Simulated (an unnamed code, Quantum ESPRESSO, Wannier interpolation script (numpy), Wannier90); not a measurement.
# Berry curvature and Hall response of Fe, part 3 of 4

Wanted: a Wannier model of Fe with spin–orbit coupling, checked against the run, and its Hall response.

Quantum ESPRESSO and Wannier90; PBEsol, plane waves, spinors with spin–orbit coupling; Wannier interpolation.

So far. Step 2 (SCF on spinors): The run ends ferromagnetic, in the typed pattern.

## (9) Berry-phase sums

Level of this step: Wannier interpolation of PBEsol plane-wave DFT on spinors with spin-orbit coupling, PseudoDojo norm-conserving fully relativistic potentials; rigid bands, intrinsic parts; majority spin along the axis (Wannier interpolation script (numpy)).

The Berry curvature peaks sharply where spin–orbit coupling splits states near the Fermi energy, so the sum is repeated on finer meshes, and a temperature smooths the occupation step.

A script takes Wannier90's subspace and gauge as they are, with no iterations of its own, and reads the exact spin matrices. Pairs of states closer than 0.02 eV are damped in the spin and orbital sums (the key broadening serves the optics alone). Meshes are rounded to multiples of the Wannier mesh, and the results are averaged over the point group, which imposes its zeros and equalities. The key l_leaves_out drops the listed p shells from the orbital operator. Vectors are given as (σ_yz, σ_zx, σ_xy). The axis is that of the majority spin, which the programs print as a positive magnetization (up less down electrons); the magnetic moment of electrons points against their spin, so papers that count along it give the other sign.

berry.in reads:

```
seed = w
model = wannier90
reduce_mesh = true
fermi_energy = 19.47221
temperature = 300
threads = 2
electrons = 16
moments = 0.000 -0.000 2.332  0.000 -0.000 2.332
meshes = 18 18 12  36 36 24  54 54 36
outer_window = 10.36 70.62
frozen_window = 10.36 22.47
l_leaves_out = 2 5  # p shells of the metals
broadening = 0.2
plane = -0.5 -0.5 -0.0  1 0 0  0 1 0
plane_points = 61
node_window = 0.2
node_mesh = 14
```

The run is started by

```console
$ python berry.py berry.in
```

What it wrote:

```text
Wannier interpolation of Berry-phase quantities

 bands 74, functions 36, k-points 144 (6 6 4), neighbours 8
 states in the outer window: 56 to 72; frozen: 20 to 24
 subspace: Omega_I = 20.2561 A^2 [...]; least singular value of the projections 2.17e-01; [...]; share on the trial orbitals 0.9854
 total spread 37.3858 A^2
   n      centre (A)                     spread (A^2)
   1    1.7001    0.0000    1.8549     1.6896
   2    1.7001    0.0000    1.8549     1.6991
   3    1.7001    0.0000    1.8549     1.5801
   4    1.7001    0.0000    1.8549     1.6184
   5    1.7001    0.0000    1.8549     1.6579
   6    1.7001    0.0000    1.8549     1.6843
[...]
sums are averaged over 8 operations of the point group (4 with time reversal)
 Fermi level of the model for 16 electrons at 300 K: 19.4647 eV (-7 meV from the typed one)
 model ready after 10 s

 anomalous Hall conductivity at the Fermi level (S/cm)
   mesh            T = 0: yz          zx          xy    |  T: yz          zx          xy       seconds   points summed
   18   18   12          0.0         0.0     -1142.2  |         0.0         0.0     -1307.7       5.8      3888
   36   36   24          0.0         0.0     -1403.8  |         0.0         0.0     -1472.0      10.7      7488
   54   54   36          0.0         0.0     -1619.4  |         0.0         0.0     -1476.4      25.6     18000
 mesh 18 18 12: spin Hall z:xy x:yz y:zx    -234.2    1425.7     698.6; orbital    1982.9    1958.1    2396.1; Nernst   0.000   0.000  -4.984
 mesh 36 36 24: spin Hall z:xy x:yz y:zx    -274.9    1939.6     439.3; orbital    1971.3    1931.8    2411.0; Nernst   0.000   0.000  -3.899
 mesh 54 54 36: spin Hall z:xy x:yz y:zx    -243.2    1887.8     512.4; orbital    2005.7    1924.7    2449.0; Nernst   0.000   0.000  -3.335
 largest part removed by the averaging on the shifted mesh 18 18 12 (noise of model and mesh): ahc 25, shc 390, ohc 135

 at the Fermi level, T = 300 K: states below 15.995, density of states 2.313 /eV a cell
 anomalous Nernst conductivity yz zx xy (A/(m K)):     0.000     0.000    -3.335
 plasma energies xx yy zz (eV):    6.454    6.473    6.112
 spin moment of the model (muB):    0.000    0.000    4.613
 orbital moment about the atoms (muB):   0.0000   0.0000   0.1322
 spin Hall conductivity ((hbar/e) S/cm); rows current, columns field
   x         0.0        0.0        0.0
             0.0        0.0     1887.8
             0.0     -555.5        0.0
   y         0.0        0.0    -1588.4
             0.0        0.0        0.0
           512.4        0.0        0.0
   z         0.0     -243.2        0.0
           231.3        0.0        0.0
             0.0        0.0        0.0
 orbital (atom-centred) Hall conductivity ((hbar/e) S/cm); rows current, columns field
   x         0.0        0.0        0.0
             0.0        0.0     1924.7
             0.0    -2475.5        0.0
   y         0.0        0.0    -1972.7
             0.0        0.0        0.0
          2449.0        0.0        0.0
   z         0.0     2005.7        0.0
         -2125.5        0.0        0.0
             0.0        0.0        0.0
[...]
curvature map on 61 x 61 points: largest |Omega| x y z (A^2)        0.0        0.0      776.1

 touching points of neighbouring bands within 0.2 eV: 40 found (11 s; the search isn't exhaustive)
    k (fractional)              lower band  E-EF (eV)  Chern number
   0.3731  -0.4793  -0.0622       13      -0.052 line or unresolved
  -0.4681   0.3052  -0.1976       13      -0.047 line or unresolved
   0.4721  -0.1735   0.4934       15      -0.095 line or unresolved
  -0.1734   0.4724   0.4992       15      -0.094 line or unresolved
  -0.4729   0.1738   0.5000       15      -0.095 line or unresolved
   0.1738  -0.4729   0.5000       15      -0.095 line or unresolved
  -0.4771   0.0084  -0.4862       16       0.007 line or unresolved
   0.0076  -0.4708  -0.4747       16      -0.019 line or unresolved
   0.0114  -0.0495   0.0810       15       0.017 line or unresolved
  -0.0495   0.0114   0.0810       15       0.017 line or unresolved
  -0.4722   0.3160   0.2105       13      -0.020 line or unresolved
   0.3160  -0.4722   0.2105       13      -0.020 line or unresolved
  -0.2006  -0.1350   0.0844       16      -0.122 line or unresolved
  -0.1350  -0.2006   0.0844       16      -0.122 line or unresolved
   0.1995  -0.0624  -0.1892       16      -0.171 line or unresolved
  -0.0624   0.1995  -0.1892       16      -0.171 line or unresolved
   0.0880   0.0719  -0.0594       15      -0.039 line or unresolved
   0.1501   0.0013   0.1553       16      -0.110 line or unresolved
   0.0013   0.1501   0.1553       16      -0.110 line or unresolved
  -0.2724  -0.4884  -0.1248       14      -0.166 line or unresolved
  -0.4884  -0.2724  -0.1248       14      -0.166 line or unresolved
  -0.4810   0.3300  -0.2598       15       0.033 line or unresolved
   0.3300  -0.4810  -0.2598       15       0.033 line or unresolved
  -0.1224   0.1176   0.1527       16      -0.106 line or unresolved
   0.1176  -0.1224   0.1527       16      -0.106 line or unresolved
  -0.1234   0.0777  -0.1426       15      -0.105 line or unresolved
   0.0777  -0.1234  -0.1426       15      -0.105 line or unresolved
   0.2427  -0.4794   0.3725       15      -0.079 line or unresolved
  -0.4794   0.2427   0.3725       15      -0.079 line or unresolved
   0.3018  -0.4087   0.1678       13      -0.165 line or unresolved
  -0.4087   0.3018   0.1678       13      -0.165 line or unresolved
  -0.2025   0.1523   0.0910       16      -0.044 line or unresolved
   0.1523  -0.2025   0.0910       16      -0.044 line or unresolved
  -0.2057   0.0200   0.2322       16      -0.186 line or unresolved
   0.0200  -0.2057   0.2322       16      -0.186 line or unresolved
   0.4476  -0.2078   0.2164       15      -0.175 line or unresolved
  -0.2078   0.4476   0.2164       15      -0.175 line or unresolved
   0.3027  -0.4800   0.2079       14      -0.029 line or unresolved
  -0.4800   0.3027   0.2079       14      -0.029 line or unresolved
  -0.4329  -0.4035  -0.2698       13       0.044 line or unresolved

 done after 70 s
```

Elapsed: 70 s, on 2 threads of Arm Neoverse V1, shared host; peak memory 0.54 GiB.

The model follows the run's bands within 1.5 eV of the Fermi energy to 12 meV r.m.s. and 137 meV at worst, inside the 50 and 400 meV that were set as limits.

On the meshes from coarse to fine the Hall conductivity along the spin axis at 300 K reads -1308, -1472 and -1476 S/cm. The last step changes it by under 1 %.

On the meshes from coarse to fine the spin Hall component z:xy at 300 K reads -234, -275 and -243 (hbar/e) S/cm. The last step changes it by about 13 %, so the sum is not converged.

T = 300 K, mesh [54, 54, 36]. Anomalous Hall conductivity, xy against shift of the Fermi energy, zero at the neutral filling:

```tsv
shift of the Fermi energy (eV)	anomalous Hall conductivity, xy (S/cm)
-1.50	-240
-1.35	278
-1.20	-18.3
-1.05	-400
-0.95	-583
-0.80	-507
-0.65	-1029
-0.50	-1165
-0.35	-1083
-0.20	-1213
-0.05	-1697
0.00	-1476
0.05	-1257
0.20	-978
0.35	-799
0.50	-769
0.65	-507
0.80	-430
0.95	-279
1.05	-242
1.20	-207
1.35	-500
1.50	-568
```

T = 300 K, mesh [54, 54, 36]. The spin Hall conductivity, z:xy by shift of the Fermi energy, zero at the neutral filling:

```tsv
shift of the Fermi energy (eV)	spin Hall conductivity, z:xy ((hbar/e) S/cm)
-1.50	-252
-1.40	-350
-1.35	-457
-1.25	-396
-1.20	-297
-1.10	-142
-1.00	18.2
-0.95	43
-0.85	55.6
-0.75	146
-0.70	206
-0.60	300
-0.55	257
-0.45	330
-0.35	508
-0.30	489
-0.20	270
-0.10	-192
-0.05	-230
0.00	-243
0.05	-309
0.10	-358
0.20	-295
0.30	-225
0.35	-207
0.45	-198
0.55	-161
0.60	-117
0.70	-102
0.75	-107
0.85	-123
0.95	-95.3
1.00	-93.3
1.10	-73.7
1.20	-80
1.25	-70
1.35	-94.6
1.40	-145
1.50	-216
```

The orbital current is built from atom-centred L of d and f shells and p of p-block atoms; its size, and at times its sign, hang on that choice and on the model.

T = 300 K, mesh [54, 54, 36]. Table of orbital Hall conductivity, z:xy by shift of the Fermi energy, zero at the neutral filling:

shift of the Fermi energy (eV), orbital Hall conductivity, z:xy ((hbar/e) S/cm) and a bar from the least value:
```
    -1.50       2861 ########################
    -1.40       2648 #####################
    -1.30       2561 ####################
    -1.20       2610 #####################
    -1.10       2820 #######################
    -1.00       2870 ########################
    -0.90       3066 ##########################
    -0.80       3052 ##########################
    -0.65       3240 ############################
    -0.55       3417 ##############################
    -0.45       3218 ############################
    -0.35       2894 ########################
    -0.25       2549 ####################
    -0.15       2298 ##################
    -0.05       2056 ###############
     0.00       2006 ##############
     0.05       2003 ##############
     0.15       2157 ################
     0.25       2202 ################
     0.35       2158 ################
     0.45       2165 ################
     0.55       2146 ################
     0.65       2141 ################
     0.80       2120 ################
     0.90       1943 ##############
     1.00       1702 ###########
     1.10       1445 ########
     1.20       1223 ######
     1.30        985 ###
     1.40        804 #
     1.50        724
```

Sign(Ω) log10(1 + |Ω|/Å²), Ω along z of the filled states over k along [1.0, 0.0, 0.0] and k along [0.0, 1.0, 0.0].

Ten even steps from '_' (-0.35) to '@' (1.82), each cell a mean:
```
......................::::::::::::::::......................
..__..::::..........::::::::::::::::::::::........::::::....
..::::====..::::::::::::::::::::::::::::::::::::::----::::..
..::::==____......::::::::::::::::::::::::....::::----::::..
....................::::::......::::::::..........::::......
....::::............::::::::::::::::::::............::::....
....::::::..........::::::::::::::::::::::..........::::....
....::::::::::::::::::::::::::------::::::::::::::::::::::..
::::::::::::::::::::::::----====++==--::::::::::::::::::::::
::::::::::::::::::::::----==****++##++--::::::::::::::::::::
::::::::::....::::::::--++**%%@@++**==--::::::....::::::::::
::::::::::....::::::--==**++@@%%**++--::::::::....::::::::::
::::::::::::::::::::--++##++****==----::::::::::::::::::::::
::::::::::::::::::::::--==++====----::::::::::::::::::::::::
..::::::::::::::::::::::------::::::::::::::::::::::::::....
....::::..........::::::::::::::::::::::..........::::::....
....::::............::::::::::::::::::::............::::....
......::::..........::::::::......::::::....................
..::::----::::....::::::::::::::::::::::::......____==::::..
..::::----::::::::::::::::::::::::::::::::::::::..====::::..
....::::::........::::::::::::::::::::::..........::::..__..
......................::::::::::::::::......................
```
Columns: k along [1.0, 0.0, 0.0] from -0.5 to 0.5; rows upwards: k along [0.0, 1.0, 0.0] from -0.5 to 0.5.

Touching points found near the Fermi energy:

```tsv
k1	k2	k3	lower band of the model	E - EF (eV)	Chern number (0: line or unresolved)
0.3731	-0.4793	-0.0622	13	-0.052	0
-0.4681	0.3052	-0.1976	13	-0.047	0
0.4721	-0.1735	0.4934	15	-0.095	0
-0.1734	0.4724	0.4992	15	-0.094	0
-0.4729	0.1738	0.5	15	-0.095	0
0.1738	-0.4729	0.5	15	-0.095	0
-0.4771	0.0084	-0.4862	16	0.007	0
0.0076	-0.4708	-0.4747	16	-0.019	0
0.0114	-0.0495	0.081	15	0.017	0
-0.0495	0.0114	0.081	15	0.017	0
-0.4722	0.316	0.2105	13	-0.02	0
0.316	-0.4722	0.2105	13	-0.02	0
-0.2006	-0.135	0.0844	16	-0.122	0
-0.135	-0.2006	0.0844	16	-0.122	0
0.1995	-0.0624	-0.1892	16	-0.171	0
-0.0624	0.1995	-0.1892	16	-0.171	0
0.088	0.0719	-0.0594	15	-0.039	0
0.1501	0.0013	0.1553	16	-0.11	0
0.0013	0.1501	0.1553	16	-0.11	0
-0.2724	-0.4884	-0.1248	14	-0.166	0
-0.4884	-0.2724	-0.1248	14	-0.166	0
-0.481	0.33	-0.2598	15	0.033	0
0.33	-0.481	-0.2598	15	0.033	0
-0.1224	0.1176	0.1527	16	-0.106	0
0.1176	-0.1224	0.1527	16	-0.106	0
-0.1234	0.0777	-0.1426	15	-0.105	0
0.0777	-0.1234	-0.1426	15	-0.105	0
0.2427	-0.4794	0.3725	15	-0.079	0
-0.4794	0.2427	0.3725	15	-0.079	0
0.3018	-0.4087	0.1678	13	-0.165	0
-0.4087	0.3018	0.1678	13	-0.165	0
-0.2025	0.1523	0.091	16	-0.044	0
0.1523	-0.2025	0.091	16	-0.044	0
-0.2057	0.02	0.2322	16	-0.186	0
0.02	-0.2057	0.2322	16	-0.186	0
0.4476	-0.2078	0.2164	15	-0.175	0
-0.2078	0.4476	0.2164	15	-0.175	0
0.3027	-0.48	0.2079	14	-0.029	0
-0.48	0.3027	0.2079	14	-0.029	0
-0.4329	-0.4035	-0.2698	13	0.044	0
```

Lorentzian half width 0.2 eV; sound only where both levels lie in the frozen window. The interband conductivity by photon energy:

```tsv
photon energy (eV)	Re xx (S/cm)	Re yy (S/cm)	Re zz (S/cm)	Re xy (S/cm)	Im xy (S/cm)
0.000	3801	3700	3878	-948	0
0.500	5280	5157	4067	-438	-487
1.000	6555	6327	4615	-175	-389
1.500	6950	6498	4846	-66	-332
2.000	6366	6090	4442	-9	-248
2.500	6888	6863	5777	-6	-243
3.000	8265	8035	7690	114	-225
3.500	7497	7495	6655	105	-114
4.000	5817	5795	5658	86	-89
4.500	4291	4307	4235	70	-68
5.000	3394	3411	3331	60	-61
5.500	3689	3696	3783	69	-72
6.000	3296	3245	3274	88	-49
```

[end of part 3 of 4]

[Logs and program files are shortened in this print: banners, set-up blocks, solver, clock and traceback lines can be left out without a mark of their own.]

[Logs are printed without paths, hosts, clocks, repeated set-up lines and the standing remarks that a program may print on its own settings, such as how far it seeks lower states.]

[Hosts, paths, dates, database ids (printed as entryN), source tags and the programs' standing remarks are cut or masked in the printed files.]

[Where a cell is said to come from a database of computed structures, the database is the Materials Project.]

[Lattice constants of own cells that a recipe calls measured were typed without a cited source.]

[This study's Quantum ESPRESSO runs used version 7.5.]
